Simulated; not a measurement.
# The substitutional impurity Co_Li in LiF (Fm-3m) at charge 0, part 2 of 2

Wanted: the geometry of Co_Li at charge 0 in LiF (Fm-3m), and the states that it brings. We take a cell of 54 host atoms with 1 Li taken out and 1 Co put in.

Plane-wave PAW DFT, PBEsol; relaxation and single points of a defect supercell.

So far: The structure; Relaxing the atoms, PBEsol.

## Step 3: Single point on the relaxed structure

Level of this step: plane-wave PAW DFT, PBEsol; single point of a neutral defect supercell on the structure relaxed with PBEsol; PAW set soft_1.

Defect states can disperse in a cell of this size, so the energy is taken again at a 2×2×2 shifted mesh, on the relaxed structure. This run also reports how far each state near the gap is spread, and the spin density at the nuclei.

The sampling is now a 2×2×2 shifted mesh.

Input file q0_M2.point/input.yaml:

```yaml
crystal:
  checkpoint: "../q0_M2.relax.run"
  host: checkpoint
basis:
  ecutwfc: 420
  xc_grid: 2
hamiltonian:
  xc: pbesol
  pseudopotentials: { kind: paw, paw: { folder: soft_1 }, xc_functional: pbe }
kpoints:
  mp_grid: { grid: [2, 2, 2], shift: [0.5, 0.5, 0.5] }
magnetization:
  spin_polarized: true
  initial_magnetization: 2
  spin_locking: { lock_magnetization: hard }
scf:
  occupations: { method: fermi_dirac, width: 0.01 }
  max_iter: 80
output:
  forces: true
  eigenvalues: true
  charged_corrections:
    epsilon: 2.09
    static_epsilon: 9.46
    defect_position: [0.666667, 0.666667, 0.333333]
  eigenstates: { localisation: true }
  populations: true
  efg: {}
  band_densities: [{ bands: [v1, v1] }, { bands: [c1, c1] }]
  write_density: true
  write_potential: true
  volumetric_format: npy
checkpoint:
  read: "../q0_M2.relax.run"
  write: "../q0_M2.point.run"
  compress: false
  write_wavefunctions: false
  write_every: 100000
```

The run is started by

```sh
dft run input.yaml --threads 4 --pin off --max-ram 7536MiB --backend cpu --events-out ev --progress --plain --runs-dir out
```

Numbers of over 12 decimals in the logs are rounded to 6 here.

Output:

```text
[...]
crystal.checkpoint: the structure is that of <dir>, a `relax` run, at its step 4: its result, under pbesol at a charge of 0 e; 54 atoms read, 1 with a starting moment; crystal.structure_sha256 for this input is
[...]
Crystal: 54 atoms, lattice volume = 434.138 Å³
Basis set: ecut = 420 eV, 8441 PW (Γ), exchange–correlation on 120×120×120 points (8 copies of the dense FFT grid, shifted against one another)
Bands: 197, of which v1, the nominal top of the filled ones, is band 142 counted from 1 (141 counted from 0)
Symmetry: 1 space group operations
[...]
k-points: 4 of 8 (time reversal used)
[...]
Stability of the state it starts from, as read at its close in the collinear treatment: not read negative (Ritz values of 1 − χ₀K, real part plus size of imaginary part, from 1.0 to 1.3, by its mixing steps under no symmetry); [...]
Starting moments: Σ|m| = 2 μB on 1 of 54 sites; this step starts from the density that it was given
[...]
iter 1 solved again at ethr=7.92e-7 eV; its pass at ethr=3.10e-3 eV (dr2=2.25e-3 eV) is discarded
[...]
SCF iter   6: F=-32061.212181 eV  HF=-32061.212181 eV  |F-HF|=4.02e-8  |Δ(HF+E_count)|=   4.55e-7  Δρ=2.31e-6 (↑2.28e-6 ↓2.31e-6)  dr2=5.05e-8  dr2_m=6.66e-10  M=2.000 μB ∫|m|=2.100 μB  ethr=3.52e-11  ⟨swp⟩=13.1  Hψ=10179  notcnv=0
SCF 1 converged in 6 iterations: F = -32061.212181 eV  dr2 = 5.05e-8
[...]
SCF converged after 6 iterations
[...]
Magnetization: 2.0000 μB (143.0000 up, 141.0000 down)
Absolute magnetization: 2.0968 μB (∫|ρ↑−ρ↓|, with the PAW one-centre terms)
[...]
Per-site moments (μB) at R_I (Å): [(0.000725644, 0.788962), (0.000175318, 0.822136), (-6.867185461974192e-6, 0.825397), [... 51 left out ...]
Free energy (F): -32061.212181 eV
[...]
Internal energy: -32061.212181 eV  (E = F + TS)
E sigma→0 (E₀):  -32061.212181 eV
Fermi energy:    8.563579 (↑ 8.228298, ↓ 8.563579) eV
[...]
--- Forces (eV/Å), atoms counted from 1 ---
  atom   1  Li     0.00091352     0.00118941     0.00331464
  atom   2  F     -0.00239425    -0.00212688     0.00017756
  [... 18 atoms left out ...]
  atom  21  Li    -0.00056006     0.00038097     0.00059057
  [... 6 atoms left out ...]
  atom  28  F      0.00348082     0.00351043     0.00023681
  [... 3 atoms left out ...]
  atom  32  F      0.00349906     0.00008328     0.00344838
  atom  33  Li     0.00005035    -0.00154734    -0.00181007
  atom  34  F      0.00020184    -0.00297937    -0.00299163
  [... 2 atoms left out ...]
  atom  37  Li     0.00029358     0.00044068    -0.00023750
  [... 6 atoms left out ...]
  atom  44  F      0.00060245     0.00256568     0.00296432
  [... 1 atom left out ...]
  atom  46  F     -0.00292102    -0.00005783    -0.00326872
  [... 3 atoms left out ...]
  atom  50  F     -0.00352881    -0.00302657     0.00019648
  atom  51  Co     0.00009122     0.00015018     0.00013274
  [... 3 atoms left out ...]
  max |Σ_I F_I| component: 9.23e-7 eV/Å
--- PAW observables at the nuclei: V_zz in 10²¹ V/m², potentials from the cell's mean, atoms counted from 1 ---
  [... 40 lines on atoms farther from the defect left out ...]
  atom  21  Li V_zz =    +0.020385   η = 0.3765   by run symmetry: allowed
            electrostatic potential = -166.986979 V   contact ρ = 92.998787 e/Å³   contact ρ_s (e/Å³): all electrons -0.000485, valence -0.000512
  [... 12 lines on atoms farther from the defect left out ...]
  atom  28  F  V_zz =    +3.141297   η = 0.0013   by run symmetry: allowed
[...]
atom  32  F  V_zz =    +3.141005   η = 0.0014   by run symmetry: allowed
[...]
atom  33  Li V_zz =    +0.020325   η = 0.4540   by run symmetry: allowed
[...]
atom  34  F  V_zz =    +3.140945   η = 0.0018   by run symmetry: allowed
[...]
atom  37  Li V_zz =    +0.020395   η = 0.3676   by run symmetry: allowed
[...]
atom  44  F  V_zz =    +3.140383   η = 0.0019   by run symmetry: allowed
[...]
atom  46  F  V_zz =    +3.141094   η = 0.0018   by run symmetry: allowed
[...]
atom  50  F  V_zz =    +3.141659   η = 0.0012   by run symmetry: allowed
[...]
atom  51  Co V_zz =    +0.013289   η = 0.2828   by run symmetry: allowed
[...]
--- Band table (eV; the first three rows and the last of 8) ---
[...]
[... further k-points left out ...]
--- Löwdin populations: 54 sites ---
  site symbol       q [e]    m [muB]
     0     Li      2.2209     0.0007
     1      F      7.7199     0.0002
  [... 18 atoms left out ...]
    20     Li      2.2236    -0.0004
  [... 6 atoms left out ...]
    27      F      7.6851     0.0200
  [... 3 atoms left out ...]
    31      F      7.6851     0.0200
    32     Li      2.2236    -0.0003
    33      F      7.6851     0.0200
  [... 2 atoms left out ...]
    36     Li      2.2236    -0.0004
  [... 6 atoms left out ...]
    43      F      7.6851     0.0200
  [... 1 atom left out ...]
    45      F      7.6851     0.0200
  [... 3 atoms left out ...]
    49      F      7.6851     0.0200
    50     Co     16.3168     1.9016
  [... 3 atoms left out ...]
  spilling = 0.005949 (of n_electrons = 284.000000)
--- Band densities, each state counted as filled ---
  window                                       electrons  max residual (eV)  cut levels
  bands: [v1, v1]                    1.000000 + 1.000000             3.1e-5           2
  bands: [c1, c1]                    1.000000 + 1.000000             3.1e-5           2
```

The job ended after 74 s (4 threads of Arm Neoverse V1, shared host; peak memory 2 GiB).

Reading the cycles: dr2 is the Hartree energy of the density residual (eV), the measure of convergence; HF is the Harris–Foulkes estimate of the energy, which meets the free energy F at convergence.

Under PBEsol at a 2×2×2 shifted mesh the largest force component on this structure is 0.00 eV/Å.

States next to the filling edge at the first k-point, on the run's own zero (eigenstates.tsv). The participation number counts the atoms that a state is spread over, of 54; bands count from 0.

| spin | band | energy (eV) | occupation | participation | largest share on | share |
| --- | --- | --- | --- | --- | --- | --- |
| down | 135 | 1.239 | 1.00 | 23.5 | F24 | 0.06 |
| down | 136 | 1.340 | 1.00 | 26.6 | F10 | 0.05 |
| down | 137 | 1.340 | 1.00 | 26.6 | F36 | 0.05 |
| down | 138 | 7.649 | 1.00 | 1.3 | Co51 | 0.89 |
| down | 139 | 7.651 | 1.00 | 1.3 | Co51 | 0.89 |
| down | 140 | 7.651 | 1.00 | 1.3 | Co51 | 0.89 |
| down | 141 | 9.480 | 0.00 | 1.3 | Co51 | 0.88 |
| down | 142 | 9.480 | 0.00 | 1.3 | Co51 | 0.88 |
| down | 143 | 9.945 | 0.00 | 19.0 | Co51 | 0.17 |
| down | 144 | 11.286 | 0.00 | 44.1 | F6 | 0.05 |
| down | 145 | 11.833 | 0.00 | 47.2 | Co51 | 0.04 |
| up | 137 | 1.336 | 1.00 | 26.0 | F36 | 0.05 |
| up | 138 | 6.593 | 1.00 | 1.2 | Co51 | 0.90 |
| up | 139 | 6.593 | 1.00 | 1.2 | Co51 | 0.90 |
| up | 140 | 6.593 | 1.00 | 1.2 | Co51 | 0.90 |
| up | 141 | 6.601 | 1.00 | 1.3 | Co51 | 0.87 |
| up | 142 | 6.601 | 1.00 | 1.3 | Co51 | 0.87 |
| up | 143 | 9.830 | 0.00 | 16.1 | Co51 | 0.19 |
| up | 144 | 11.253 | 0.00 | 44.6 | F6 | 0.05 |
| up | 145 | 11.821 | 0.00 | 47.0 | Co51 | 0.04 |
| up | 146 | 12.064 | 0.00 | 50.3 | F26 | 0.03 |
| up | 147 | 12.098 | 0.00 | 37.6 | Co51 | 0.06 |

Under PBEsol at the first k-point of a 2×2×2 shifted mesh, the highest filled state is spin down, spread over 1 of 54 atoms, and the lowest empty one, 1.83 eV above it, is spin down, spread over 1 of 54 atoms.

Valence electrons by atom (Löwdin), nearest atoms first, with the excess over far atoms of the same element, which can also hold differences between inequivalent host sites (the log counts sites from 0):

```
atom  distance from the centre (Å)  electrons  excess
Co51                          0.01     16.317       -
 F32                          2.11      7.685  -0.035
 F34                          2.11      7.685  -0.035
 F28                          2.11      7.685  -0.035
 F50                          2.11      7.685  -0.035
 F44                          2.12      7.685  -0.035
 F46                          2.12      7.685  -0.035
Li21                          2.84      2.224   0.003
```

The largest moments in the atoms' spheres: Co51 1.80, F34 0.02, F46 0.02, F32 0.02, F44 0.02, F50 0.02 μB.

Isotropic hyperfine couplings from the contact spin densities (Fermi contact term with core polarisation, no dipolar part), the largest:

| atom | isotope | distance from the centre (Å) | contact spin density (e/Å³) | A (MHz) |
| --- | --- | --- | --- | --- |
| Co51 | 59Co | 0.01 | -2.56 | -200.7 |
| F34 | 19F | 2.11 | 0.396 | 123.5 |
| F32 | 19F | 2.11 | 0.396 | 123.5 |
| F46 | 19F | 2.12 | 0.396 | 123.5 |
| F44 | 19F | 2.12 | 0.396 | 123.5 |
| F28 | 19F | 2.11 | 0.396 | 123.5 |
| F50 | 19F | 2.11 | 0.396 | 123.5 |
| F30 | 19F | 3.47 | -0.00408 | -1.3 |
| F54 | 19F | 3.46 | -0.00408 | -1.3 |
| F40 | 19F | 3.47 | -0.00407 | -1.3 |

Spin density in the ac plane at fractional y = 0.667, through the centre, with atoms of Li and Co within 0.45 Å of it.

Ten even steps from '_' (0.0 e/Å³) to '@' (4.4 e/Å³), each cell a mean:
```
________________________________________________
________________________________________________
________________________________________________
________________________________________________
________________________________________________
________________________________________________
________________________________________________
________________________________________________
________________________________________________
________________________________________________
________________________________________________
________________________________________________
________________________________________________
________________________________________________
____________________________..--::______________
______________________________##@@::____________
______________________________::##--____________
________________________________....____________
________________________________________________
________________________________________________
________________________________________________
________________________________________________
________________________________________________
________________________________________________
```
Columns run along a (8.5 Å), rows up along c (8.5 Å). Atoms in or near the plane, at fractional coordinates: Li at (0.00, 0.00), Li at (0.00, 0.33), Li at (0.00, 0.67), Li at (0.33, 0.00), Li at (0.33, 0.33), Li at (0.33, 0.67), Li at (0.67, 0.00), Co at (0.67, 0.33), Li at (0.67, 0.67).

Electrostatic potential energy in the ac plane at fractional y = 0.667, through the centre, with atoms of Li and Co within 0.45 Å of it. With pseudopotentials it is smooth inside the atoms' cores, unlike the true potential.

Values in eV, 13 rows by 16 columns, each cell a mean:
```
-20  -7   6   8   1 -17 -13   4   8   4 -12 -19   0   7   7  -5
  5   4   7   8   8   6   4   6   8   8   6   4   5   8   8   7
  7   8   8   6   4   6   8   8   7   5   5   7   8   8   6   5
-12   4   8   4 -13 -17   0   7   7  -5 -20  -6   6   7   1 -17
-27  -7   7   7  -6 -26 -14   5   7   1 -21 -22   0   7   5 -13
 -1   1   7   8   7   2   0   5   8   8   4  -1   4   8   8   6
  7   8   8   7   7   7   8   7   6   4   5   7   8   8   7   7
 -3   6   8   5  -6  -6   5   8   3 -21 -26 -10   6   7   2  -9
-28  -4   7   6 -12 -29 -11   6   5 -19 -32 -32 -10   7   3 -19
 -9  -3   6   8   4  -7  -7   5   8   3 -17 -28 -14   6   7   2
  7   7   7   8   8   7   7   7   8   8   6   4   4   7   8   8
  4   8   8   6   0   2   7   8   7   2   0   6   8   7   4   0
-21   0   7   5 -14 -26  -6   7   7  -6 -26 -14   5   7   1 -21
```
Columns run along a (8.5 Å; values clipped at the 3rd and 97th percentile), rows up along c (8.5 Å). Atoms in or near the plane, at fractional coordinates: Li at (0.00, 0.00), Li at (0.00, 0.33), Li at (0.00, 0.67), Li at (0.33, 0.00), Li at (0.33, 0.33), Li at (0.33, 0.67), Li at (0.67, 0.00), Co at (0.67, 0.33), Li at (0.67, 0.67).

Valence density in the ac plane at fractional y = 0.667, through the centre, with atoms of Li and Co within 0.45 Å of it. It is the smooth field of the valence electrons, not physical close to the nuclei.

Ten steps, logarithmic in the rise over the least value, from '0' (0 e/Å³) to '9' (36 e/Å³), each cell a mean:
```
541000035400000354000003
220000002100000022000000
000000000000000000000000
000000000000000000000000
000000000000000000000000
000000000000000000000000
300000243000001431000014
630000256300001563000025
540000035400000354000003
110000001100000011000000
000000000000000000000000
000000000000000000000000
000000000000001100000000
000000000000013431000000
300000243000025874100014
630000256300015997300015
540000035400003798410003
220000002200001355310000
000000000000000012200000
000000000000000000000000
000000000000000000000000
000000000000000000000000
300000243000001430000014
630000256300001563000015
```
Columns run along a (8.5 Å), rows up along c (8.5 Å). Atoms in or near the plane, at fractional coordinates: Li at (0.00, 0.00), Li at (0.00, 0.33), Li at (0.00, 0.67), Li at (0.33, 0.00), Li at (0.33, 0.33), Li at (0.33, 0.67), Li at (0.67, 0.00), Co at (0.67, 0.33), Li at (0.67, 0.67).

From the caveats of place-levels on the PBEsol run of this state at a 2×2×2 shifted mesh, each cut to its opening words:

- charge 0 (2 μB): its alignment with the host at atomic sites is doubtful: the cell is too small to show whether the defect's potential has decayed: take a larger one

## Step 4: Outcome

```yaml
charge: 0
total_moment: 2.00 μB, locked in the input
energy_gained_in_the_first_finished_relaxation_of_this_state_as_set_up: 0.57 eV, from the randomly displaced start
largest_displacement_from_the_ideal_sites: 0.11 Å
neighbours_of_co51: F 2.11, F 2.11, F 2.11, F 2.11, F 2.11, F 2.11 Å
move_of_co51_off_its_site: 0.00 Å
highest_filled_state_at_the_first_k_point: spin down, spread over 1 of 54 atoms
lowest_empty_state_at_the_first_k_point: 1.83 eV above it, spin down, spread over 1 of 54 atoms
largest_moment_in_an_atom_s_sphere: 1.80 μB on Co51
largest_contact_hyperfine_coupling: -201 MHz (59Co, Co51)
```

At charge 0 the cell relaxes by 0.57 eV from its start (a figure that depends in part on that start) in its first finished relaxation; after the last one (PBEsol) atoms stand up to 0.11 Å from the ideal sites; at the first k-point the highest filled state is spread over 1 of 54 atoms and the lowest empty one lies 1.83 eV above it. place-levels (PBEsol) holds charge 0 at 2 μB (lowest) and 0 μB (1.40 eV over the lowest), and puts (+1/0) at 4.78 eV above the valence top, with a gap of 9.06 eV. The energy fell by 0.570 eV from the randomly displaced start; against the sites as typed, F44 ends farthest off, by 0.11 Å, once the mean shift is taken out. What this leaves open: the images are only 8.5 Å apart; PBEsol makes the gap too small and tends to spread out bound carriers.

[Logs are printed without paths, hosts, clocks, repeated set-up lines and the standing remarks that a program may print on its own settings, such as how far it seeks lower states.]

[Hosts, paths, dates, database ids (printed as entryN), source tags and the programs' standing remarks are cut or masked in the printed files.]

[A defect's name tells the site on which it was built; relaxed atoms can leave that site.]

[For some hosts the program warned that the k-mesh of the response run may be too coarse for force constants and the static dielectric constant; such warnings are not shown here.]
